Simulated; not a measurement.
**EuTiO3: which magnetic order is lowest**

Does EuTiO3 prefer parallel or opposed moments?

Main program and level: unnamed code; PBE with U = 6 eV on Eu f and U = 3 eV on Ti d; plane-wave spin-polarised DFT, collinear, default PAW files, self-consistent single point.

This is a report of a sequence of runs, with most program output left out.

## Step 1: Set-up

Symmetry: I4/mcm, No. 140, tetragonal system. The conventional cell has a = 5.481 Å, b = 5.481 Å, c = 7.876 Å, α = 90.00°, β = 90.00°, γ = 90.00°. Eu has 12 O at 2.54 to 3.00 Å nearest. Nearest to Ti lie 6 O at 1.97 Å. O has 2 Ti at 1.97 Å and 4 Eu at 2.74 Å nearest. Nearest to O lie 2 Ti at 1.97 Å and 4 Eu at 2.54 to 3.00 Å. Farther neighbours and most contacts between anions are not listed.

## Step 2: Start 1: ferro ++++

The density is converged from the given moments; the state reached depends on that start.

All moments start parallel, the simplest order.

The input, input.yaml:

```yaml
crystal:
  lattice:
    - [-2.7405479352, 2.7405479352, 3.938183685]
    - [2.7405479352, -2.7405479352, 3.938183685]
    - [2.7405479352, 2.7405479352, -3.938183685]
  atoms:
    - { symbol: Eu, position: [0.75, 0.25, 0.5], spin: 7.0 }
    - { symbol: Eu, position: [0.25, 0.75, 0.5], spin: 7.0 }
    - { symbol: Ti, position: [0.0, 0.0, 0.0], spin: 1.0 }
    - { symbol: Ti, position: [0.5, 0.5, 0.0], spin: 1.0 }
    - { symbol: O, position: [0.75, 0.75, 0.0] }
    - { symbol: O, position: [0.25, 0.25, 0.0] }
    - { symbol: O, position: [0.20793427, 0.70793427, 0.91586854] }
    - { symbol: O, position: [0.79206573, 0.29206573, 0.08413146] }
    - { symbol: O, position: [0.70793427, 0.79206573, 0.5] }
    - { symbol: O, position: [0.29206573, 0.20793427, 0.5] }
magnetization:
  spin_polarized: true
kpoints:
  mp_grid: { grid: [8, 8, 8] }
hamiltonian:
  xc: pbe
  hubbard:
    sites:
      - { species: Eu, l: f, u_eff: 6.0 }
      - { species: Ti, l: d, u_eff: 3.0 }
scf:
  occupations: { method: fermi_dirac, width: 0.05 }
checkpoint:
  write: ground.run
  compress: false
  write_wavefunctions: false
  write_every: 100000
```

Started as:

```sh
$ dft run input.yaml --threads 4 --pin off --max-ram 15360MiB --backend cpu --events-out ev --progress --plain --runs-dir out
```

Elapsed: 25 s, on 4 threads of Arm Neoverse V2, shared host; peak memory 1.1 GiB.

Site moment by atom:

```
atom  site moment (μB)
 Eu1              6.74
 Eu2              6.74
 Ti3              0.03
 Ti4              0.03
  O5             -0.02
  O6             -0.02
  O7             -0.02
  O8             -0.02
  O9             -0.02
 O10             -0.02
```

The run ends ferromagnetic, with moments up to 6.74 μB; some typed moments fell under 0.15 μB.

## Step 3: Order 2, typed as antiferro +−+−

Now an order with opposed moments, at the same cutoff and smearing.

To compare like with like, the orbital state of the lowest run so far is carried over.

The input, input.yaml:

```yaml
crystal:
  lattice:
    - [-2.7405479352, 2.7405479352, 3.938183685]
    - [2.7405479352, -2.7405479352, 3.938183685]
    - [2.7405479352, 2.7405479352, -3.938183685]
  atoms:
    - { symbol: Eu, position: [0.75, 0.25, 0.5], spin: 7.0 }
    - { symbol: Eu, position: [0.25, 0.75, 0.5], spin: -7.0 }
    - { symbol: Ti, position: [0.0, 0.0, 0.0], spin: 1.0 }
    - { symbol: Ti, position: [0.5, 0.5, 0.0], spin: -1.0 }
    - { symbol: O, position: [0.75, 0.75, 0.0] }
    - { symbol: O, position: [0.25, 0.25, 0.0] }
    - { symbol: O, position: [0.20793427, 0.70793427, 0.91586854] }
    - { symbol: O, position: [0.79206573, 0.29206573, 0.08413146] }
    - { symbol: O, position: [0.70793427, 0.79206573, 0.5] }
    - { symbol: O, position: [0.29206573, 0.20793427, 0.5] }
magnetization:
  spin_polarized: true
kpoints:
  mp_grid: { grid: [8, 8, 8] }
hamiltonian:
  xc: pbe
  hubbard:
    occupation_matrices:
      a0_more:
        matrix:
          - [0.9972, 0.0, 0.0, 0.0, 0.0, 0.0, 0.0]
          - [0.0, 0.9936, 0.0, 0.0, 0.0, 0.0012, 0.0]
          - [0.0, 0.0, 0.9936, 0.0, 0.0, 0.0, -0.0012]
          - [0.0, 0.0, 0.0, 0.9781, 0.0, 0.0, 0.0]
          - [0.0, 0.0, 0.0, 0.0, 0.9951, 0.0, 0.0]
          - [0.0, 0.0012, 0.0, 0.0, 0.0, 0.9968, 0.0]
          - [0.0, 0.0, -0.0012, 0.0, 0.0, 0.0, 0.9968]
      a0_less:
        matrix:
          - [0.0024, 0.0, 0.0, 0.0, 0.0, 0.0, 0.0]
          - [0.0, 0.0043, 0.0, 0.0, 0.0, -0.0014, 0.0]
          - [0.0, 0.0, 0.0043, 0.0, 0.0, 0.0, 0.0014]
          - [0.0, 0.0, 0.0, 0.0025, 0.0, 0.0, 0.0]
          - [0.0, 0.0, 0.0, 0.0, 0.0045, 0.0, 0.0]
          - [0.0, -0.0014, 0.0, 0.0, 0.0, 0.0029, 0.0]
          - [0.0, 0.0, 0.0014, 0.0, 0.0, 0.0, 0.0029]
      a1_more:
        matrix:
          - [0.9972, 0.0, 0.0, 0.0, 0.0, 0.0, 0.0]
          - [0.0, 0.9936, 0.0, 0.0, 0.0, 0.0012, 0.0]
          - [0.0, 0.0, 0.9936, 0.0, 0.0, 0.0, -0.0012]
          - [0.0, 0.0, 0.0, 0.9781, 0.0, 0.0, 0.0]
          - [0.0, 0.0, 0.0, 0.0, 0.9951, 0.0, 0.0]
          - [0.0, 0.0012, 0.0, 0.0, 0.0, 0.9968, 0.0]
          - [0.0, 0.0, -0.0012, 0.0, 0.0, 0.0, 0.9968]
      a1_less:
        matrix:
          - [0.0024, 0.0, 0.0, 0.0, 0.0, 0.0, 0.0]
          - [0.0, 0.0043, 0.0, 0.0, 0.0, -0.0014, 0.0]
          - [0.0, 0.0, 0.0043, 0.0, 0.0, 0.0, 0.0014]
          - [0.0, 0.0, 0.0, 0.0025, 0.0, 0.0, 0.0]
          - [0.0, 0.0, 0.0, 0.0, 0.0045, 0.0, 0.0]
          - [0.0, -0.0014, 0.0, 0.0, 0.0, 0.0029, 0.0]
          - [0.0, 0.0, 0.0014, 0.0, 0.0, 0.0, 0.0029]
      a2_more:
        matrix:
          - [0.2895, 0.0, 0.0, 0.0, 0.0]
          - [0.0, 0.1804, 0.0, 0.0, 0.0]
          - [0.0, 0.0, 0.1804, 0.0, 0.0]
          - [0.0, 0.0, 0.0, 0.1857, -0.0267]
          - [0.0, 0.0, 0.0, -0.0267, 0.2879]
      a2_less:
        matrix:
          - [0.2871, 0.0, 0.0, 0.0, 0.0]
          - [0.0, 0.1624, 0.0, 0.0, 0.0]
          - [0.0, 0.0, 0.1624, 0.0, 0.0]
          - [0.0, 0.0, 0.0, 0.1721, -0.0323]
          - [0.0, 0.0, 0.0, -0.0323, 0.282]
      a3_more:
        matrix:
          - [0.2895, 0.0, 0.0, 0.0, 0.0]
          - [0.0, 0.1804, 0.0, 0.0, 0.0]
          - [0.0, 0.0, 0.1804, 0.0, 0.0]
          - [0.0, 0.0, 0.0, 0.1857, 0.0267]
          - [0.0, 0.0, 0.0, 0.0267, 0.2879]
      a3_less:
        matrix:
          - [0.2871, 0.0, 0.0, 0.0, 0.0]
          - [0.0, 0.1624, 0.0, 0.0, 0.0]
          - [0.0, 0.0, 0.1624, 0.0, 0.0]
          - [0.0, 0.0, 0.0, 0.1721, 0.0323]
          - [0.0, 0.0, 0.0, 0.0323, 0.282]
    sites:
      - { site: 0, l: f, u_eff: 6.0, starting_ns: [{ spin: up, occupation_matrix: a0_more }, { spin: down, occupation_matrix: a0_less }] }
      - { site: 1, l: f, u_eff: 6.0, starting_ns: [{ spin: up, occupation_matrix: a1_less }, { spin: down, occupation_matrix: a1_more }] }
      - { site: 2, l: d, u_eff: 3.0, starting_ns: [{ spin: up, occupation_matrix: a2_more }, { spin: down, occupation_matrix: a2_less }] }
      - { site: 3, l: d, u_eff: 3.0, starting_ns: [{ spin: up, occupation_matrix: a3_less }, { spin: down, occupation_matrix: a3_more }] }
scf:
  occupations: { method: fermi_dirac, width: 0.05 }
  lower_state_search: "off"
checkpoint:
  write: ground.run
  compress: false
  write_wavefunctions: false
  write_every: 100000
```

It took 47 s on 4 threads; peak memory 1.3 GiB.

Site moment by atom:

```
atom  site moment (μB)
 Eu1              6.74
 Eu2             -6.74
 Ti3              0.00
 Ti4              0.00
  O5              0.00
  O6              0.00
  O7              0.00
  O8              0.00
  O9              0.00
 O10              0.00
```

The run ends antiferromagnetic, with moments up to 6.74 μB; some typed moments fell under 0.15 μB, 0.167 meV an atom above the first run in free energy.

## Step 4: Start 3: antiferro q=(1/2,1/2,1/2) +−+−+−+−

Wavevectors q are in fractions of the reciprocal vectors of the first cell as typed.

To compare like with like, the orbital state of the lowest run so far is carried over.

This order needs a doubled cell of 20 atoms.

Changes to input.yaml since step 3:

```diff
@@ -2,15 +2,25 @@
   lattice:
-    - [-2.7405479352, 2.7405479352, 3.938183685]
-    - [2.7405479352, -2.7405479352, 3.938183685]
-    - [2.7405479352, 2.7405479352, -3.938183685]
+    - [-5.4810958704, 5.4810958704, 7.87636737]
+    - [0.0, 0.0, 7.87636737]
+    - [0.0, 5.4810958704, 0.0]
   atoms:
-    - { symbol: Eu, position: [0.75, 0.25, 0.5], spin: 7.0 }
-    - { symbol: Eu, position: [0.25, 0.75, 0.5], spin: -7.0 }
+    - { symbol: Eu, position: [0.0, 0.25, 0.5], spin: 7.0 }
+    - { symbol: Eu, position: [0.5, 0.25, 0.5], spin: -7.0 }
+    - { symbol: Eu, position: [0.5, 0.75, 0.5], spin: 7.0 }
+    - { symbol: Eu, position: [0.0, 0.75, 0.5], spin: -7.0 }
     - { symbol: Ti, position: [0.0, 0.0, 0.0], spin: 1.0 }
+    - { symbol: Ti, position: [0.5, 0.0, 0.0], spin: -1.0 }
[... 14 atom lines left out ...]
     - { symbol: O, position: [0.70793427, 0.79206573, 0.5] }
+    - { symbol: O, position: [0.20793427, 0.79206573, 0.5] }
+    - { symbol: O, position: [0.79206573, 0.20793427, 0.5] }
     - { symbol: O, position: [0.29206573, 0.20793427, 0.5] }
@@ -19,3 +29,3 @@
 kpoints:
-  mp_grid: { grid: [8, 8, 8] }
+  mp_grid: { grid: [4, 8, 8] }
 hamiltonian:
@@ -90,5 +100,9 @@
       - { site: 0, l: f, u_eff: 6.0, starting_ns: [{ spin: up, occupation_matrix: a0_more }, { spin: down, occupation_matrix: a0_less }] }
-      - { site: 1, l: f, u_eff: 6.0, starting_ns: [{ spin: up, occupation_matrix: a1_less }, { spin: down, occupation_matrix: a1_more }] }
-      - { site: 2, l: d, u_eff: 3.0, starting_ns: [{ spin: up, occupation_matrix: a2_more }, { spin: down, occupation_matrix: a2_less }] }
-      - { site: 3, l: d, u_eff: 3.0, starting_ns: [{ spin: up, occupation_matrix: a3_less }, { spin: down, occupation_matrix: a3_more }] }
+      - { site: 1, l: f, u_eff: 6.0, starting_ns: [{ spin: up, occupation_matrix: a0_less }, { spin: down, occupation_matrix: a0_more }] }
+      - { site: 2, l: f, u_eff: 6.0, starting_ns: [{ spin: up, occupation_matrix: a1_more }, { spin: down, occupation_matrix: a1_less }] }
+      - { site: 3, l: f, u_eff: 6.0, starting_ns: [{ spin: up, occupation_matrix: a1_less }, { spin: down, occupation_matrix: a1_more }] }
+      - { site: 4, l: d, u_eff: 3.0, starting_ns: [{ spin: up, occupation_matrix: a2_more }, { spin: down, occupation_matrix: a2_less }] }
+      - { site: 5, l: d, u_eff: 3.0, starting_ns: [{ spin: up, occupation_matrix: a2_less }, { spin: down, occupation_matrix: a2_more }] }
+      - { site: 6, l: d, u_eff: 3.0, starting_ns: [{ spin: up, occupation_matrix: a3_more }, { spin: down, occupation_matrix: a3_less }] }
+      - { site: 7, l: d, u_eff: 3.0, starting_ns: [{ spin: up, occupation_matrix: a3_less }, { spin: down, occupation_matrix: a3_more }] }
 scf:
```

The job ended after 56 s (4 threads; peak memory 2.2 GiB).

Site moment by atom:

```
atom  site moment (μB)
 Eu1              6.74
 Eu2             -6.74
 Eu3              6.74
 Eu4             -6.74
 Ti5              0.00
 Ti6              0.00
 Ti7              0.00
 Ti8              0.00
  O9              0.02
 O10             -0.02
 O11             -0.02
 O12              0.02
 O13              0.00
 O14              0.00
 O15              0.00
 O16              0.00
 O17              0.00
 O18              0.00
 O19              0.00
 O20              0.00
```

The run ends antiferromagnetic, with moments up to 6.74 μB; some typed moments fell under 0.15 μB, 0.351 meV an atom above the first run in free energy.

## Step 5: Order 4, typed as antiferro q=(1/2,1/2,1/2) +−+−+−−+

To compare like with like, the orbital state of the lowest run so far is carried over.

This order needs a doubled cell of 20 atoms.

Changes to input.yaml since step 4:

```diff
@@ -12,4 +12,4 @@
     - { symbol: Ti, position: [0.5, 0.0, 0.0], spin: -1.0 }
-    - { symbol: Ti, position: [0.0, 0.5, 0.0], spin: 1.0 }
-    - { symbol: Ti, position: [0.5, 0.5, 0.0], spin: -1.0 }
+    - { symbol: Ti, position: [0.0, 0.5, 0.0], spin: -1.0 }
+    - { symbol: Ti, position: [0.5, 0.5, 0.0], spin: 1.0 }
     - { symbol: O, position: [0.0, 0.75, 0.0] }
@@ -105,4 +105,4 @@
       - { site: 5, l: d, u_eff: 3.0, starting_ns: [{ spin: up, occupation_matrix: a2_less }, { spin: down, occupation_matrix: a2_more }] }
-      - { site: 6, l: d, u_eff: 3.0, starting_ns: [{ spin: up, occupation_matrix: a3_more }, { spin: down, occupation_matrix: a3_less }] }
-      - { site: 7, l: d, u_eff: 3.0, starting_ns: [{ spin: up, occupation_matrix: a3_less }, { spin: down, occupation_matrix: a3_more }] }
+      - { site: 6, l: d, u_eff: 3.0, starting_ns: [{ spin: up, occupation_matrix: a3_less }, { spin: down, occupation_matrix: a3_more }] }
+      - { site: 7, l: d, u_eff: 3.0, starting_ns: [{ spin: up, occupation_matrix: a3_more }, { spin: down, occupation_matrix: a3_less }] }
 scf:
```

Wall time 56 s (4 threads); peak memory 2.3 GiB.

The run ends antiferromagnetic, with moments up to 6.74 μB; some typed moments fell under 0.15 μB, 0.351 meV an atom above the first run in free energy.

## Step 6: Order 5, typed as antiferro q=(0,0,1/2) +−−++−+−

To compare like with like, the orbital state of the lowest run so far is carried over.

This order needs a doubled cell of 20 atoms.

This run holds the same structure in another cell (a 11.051 → 5.525 Å, b 7.876 → 5.525 Å, c 5.481 → 11.051 Å, α 90.0 → 120.5°, β 60.3 → 120.5°, γ 44.5 → 89.1°).

Changes to input.yaml since step 5:

```diff
@@ -2,26 +2,26 @@
   lattice:
-    - [-5.4810958704, 5.4810958704, 7.87636737]
-    - [0.0, 0.0, 7.87636737]
-    - [0.0, 5.4810958704, 0.0]
+    - [-2.7405479352, 2.7405479352, 3.938183685]
+    - [2.7405479352, -2.7405479352, 3.938183685]
+    - [5.4810958704, 5.4810958704, -7.87636737]
   atoms:
-    - { symbol: Eu, position: [0.0, 0.25, 0.5], spin: 7.0 }
-    - { symbol: Eu, position: [0.5, 0.25, 0.5], spin: -7.0 }
-    - { symbol: Eu, position: [0.5, 0.75, 0.5], spin: 7.0 }
-    - { symbol: Eu, position: [0.0, 0.75, 0.5], spin: -7.0 }
+    - { symbol: Eu, position: [0.75, 0.25, 0.25], spin: 7.0 }
+    - { symbol: Eu, position: [0.75, 0.25, 0.75], spin: -7.0 }
+    - { symbol: Eu, position: [0.25, 0.75, 0.25], spin: -7.0 }
+    - { symbol: Eu, position: [0.25, 0.75, 0.75], spin: 7.0 }
[... 26 atom lines left out ...]
+    - { symbol: O, position: [0.70793427, 0.79206573, 0.25] }
+    - { symbol: O, position: [0.70793427, 0.79206573, 0.75] }
+    - { symbol: O, position: [0.29206573, 0.20793427, 0.25] }
+    - { symbol: O, position: [0.29206573, 0.20793427, 0.75] }
 magnetization:
@@ -29,3 +29,3 @@
 kpoints:
-  mp_grid: { grid: [4, 8, 8] }
+  mp_grid: { grid: [8, 8, 4] }
 hamiltonian:
@@ -101,8 +101,8 @@
       - { site: 1, l: f, u_eff: 6.0, starting_ns: [{ spin: up, occupation_matrix: a0_less }, { spin: down, occupation_matrix: a0_more }] }
-      - { site: 2, l: f, u_eff: 6.0, starting_ns: [{ spin: up, occupation_matrix: a1_more }, { spin: down, occupation_matrix: a1_less }] }
-      - { site: 3, l: f, u_eff: 6.0, starting_ns: [{ spin: up, occupation_matrix: a1_less }, { spin: down, occupation_matrix: a1_more }] }
+      - { site: 2, l: f, u_eff: 6.0, starting_ns: [{ spin: up, occupation_matrix: a1_less }, { spin: down, occupation_matrix: a1_more }] }
+      - { site: 3, l: f, u_eff: 6.0, starting_ns: [{ spin: up, occupation_matrix: a1_more }, { spin: down, occupation_matrix: a1_less }] }
       - { site: 4, l: d, u_eff: 3.0, starting_ns: [{ spin: up, occupation_matrix: a2_more }, { spin: down, occupation_matrix: a2_less }] }
       - { site: 5, l: d, u_eff: 3.0, starting_ns: [{ spin: up, occupation_matrix: a2_less }, { spin: down, occupation_matrix: a2_more }] }
-      - { site: 6, l: d, u_eff: 3.0, starting_ns: [{ spin: up, occupation_matrix: a3_less }, { spin: down, occupation_matrix: a3_more }] }
-      - { site: 7, l: d, u_eff: 3.0, starting_ns: [{ spin: up, occupation_matrix: a3_more }, { spin: down, occupation_matrix: a3_less }] }
+      - { site: 6, l: d, u_eff: 3.0, starting_ns: [{ spin: up, occupation_matrix: a3_more }, { spin: down, occupation_matrix: a3_less }] }
+      - { site: 7, l: d, u_eff: 3.0, starting_ns: [{ spin: up, occupation_matrix: a3_less }, { spin: down, occupation_matrix: a3_more }] }
 scf:
```

It took 2 min on 4 threads; peak memory 4.2 GiB; 7.7 min of CPU time.

The run ends antiferromagnetic, with moments up to 6.74 μB; some typed moments fell under 0.15 μB, 0.380 meV an atom above the first run in free energy.

## Step 7: Ranking

Lowest of the starts tried; no proof of the ground state; magnetic atoms are those with over 0.25 μB in the lowest state with moments; «order kept» is no where a typed moment turned over or fell under 0.15 μB. Ranking, by row:

```
                       typed order        final state  order kept  energy over the lowest (meV an atom)  energy (meV a magnetic atom)  largest moment (μB)  net moment (μB a cell)  atoms
                        ferro ++++      ferromagnetic          no                                     0                             0                6.741                      14     10
                    antiferro +-+-  antiferromagnetic          no                                 0.167                         0.834                6.739                       0     10
antiferro q=(1/2,1/2,1/2) +-+-+-+-  antiferromagnetic          no                                 0.351                         1.757                 6.74                       0     20
antiferro q=(1/2,1/2,1/2) +-+-+--+  antiferromagnetic          no                                 0.351                         1.757                 6.74                       0     20
    antiferro q=(0,0,1/2) +--++-+-  antiferromagnetic          no                                  0.38                         1.899                 6.74                       0     20
```

## Step 8: Summary of results

| Quantity | Value |
| --- | --- |
| lowest state found | ferromagnetic (typed ferro ++++) |
| largest site moment in that state | 6.74 μB |
| net moment a cell in that state | 14 μB |
| next state | antiferromagnetic, 0.834 meV a magnetic atom higher |

**Reading.** Of the runs that finished, the ferromagnetic state from the start «ferro ++++» lies lowest, with moments up to 6.74 μB, 0.83 meV a magnetic atom below the next, an antiferromagnetic state. The two lowest states lie so close that the mesh, the functional or spin–orbit coupling could swap them.

**Limits.** Only the starts of this study were tried; further patterns, canted and longer-period orders are not in the ranking. The cell is a computed entry of a database, at its computed volume; whether it is the phase that this substance takes at low temperature was not checked, so the results belong to this structure alone. The 4f shell is half filled, so it carries no orbital moment to first order.

[Logs and program files are shortened in this print: banners, set-up blocks, solver, clock and traceback lines can be left out without a mark of their own.]

[Logs are printed without paths, hosts, clocks, repeated set-up lines and the standing remarks that a program may print on its own settings, such as how far it seeks lower states.]

[Hosts, paths, dates, database ids (printed as entryN), source tags and the programs' standing remarks are cut or masked in the printed files.]

[Where a cell is said to come from a database of computed structures, the database is the Materials Project.]
